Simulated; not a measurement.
All by the program, PBE, independent particles, with spin-orbit coupling, without spin polarisation; meshes and broadenings differ.

Problem. Order these by Drude plasma energy along the first axis, lowest first.
A. LaB6 (Pm-3m), 10.3 Å³ an atom
B. ZrC (Fm-3m), 13.2 Å³ an atom
C. ZrB2 (P6/mmm), 10.2 Å³ an atom
D. Zr (P6_3/mmc), 23.3 Å³ an atom

Solution. B (3.32 eV), D (3.91 eV), C (4.43 eV), A (5.31 eV).

For reference: ZrB2, a metal, with a Drude term, main peak of the conductivity above 1 eV at 9.99 eV; ZrC, a metal, with a Drude term, main peak of the conductivity above 1 eV at 7.65 eV; LaB6, a metal, with a Drude term, main peak of the conductivity above 1 eV at 6.36 eV; Zr, a metal, with a Drude term, main peak of the conductivity above 1 eV at 1.98 eV.

Wall times in the study that this comes from, which may hold more runs than are used here (cutoff 420 eV), on shared hosts:

| run | level | formula | atoms | k-mesh | dense mesh | hardware | wall time |
| --- | --- | --- | --- | --- | --- | --- | --- |
| SCF and bands | PBE | ZrB2 | 3 | 8×8×6 | – | 4 threads of Intel Xeon Platinum 8488C (Sapphire Rapids) | 0.54 s |
| SCF and optical response | PBE, spin-orbit | ZrB2 | 3 | 11×11×8 | 12×12×10 | 4 threads of Intel Xeon Platinum 8488C (Sapphire Rapids) | 8.5 min |
| SCF and bands | PBE | ZrC | 2 | 8×8×8 | – | 2 threads of Arm Neoverse V2 | 1.2 s |
| SCF and optical response | PBE, spin-orbit | ZrC | 2 | 11×11×11 | 14×14×14 | 2 threads of Arm Neoverse V2 | 4 min |
| SCF and bands | PBE | LaB6 | 7 | 6×6×6 | – | 4 threads of Arm Neoverse V1 | 1.9 s |
| SCF and optical response | PBE, spin-orbit | LaB6 | 7 | 6×6×6 | 6×6×6 | 4 threads of Arm Neoverse V1 | 9.4 min |
| SCF and bands | PBE | Zr | 2 | 8×8×5 | – | 4 threads of Arm Neoverse V1 | 0.99 s |
| SCF and optical response | PBE, spin-orbit | Zr | 2 | 10×10×6 | 12×12×7 | 4 threads of Arm Neoverse V1 | 4.7 min |
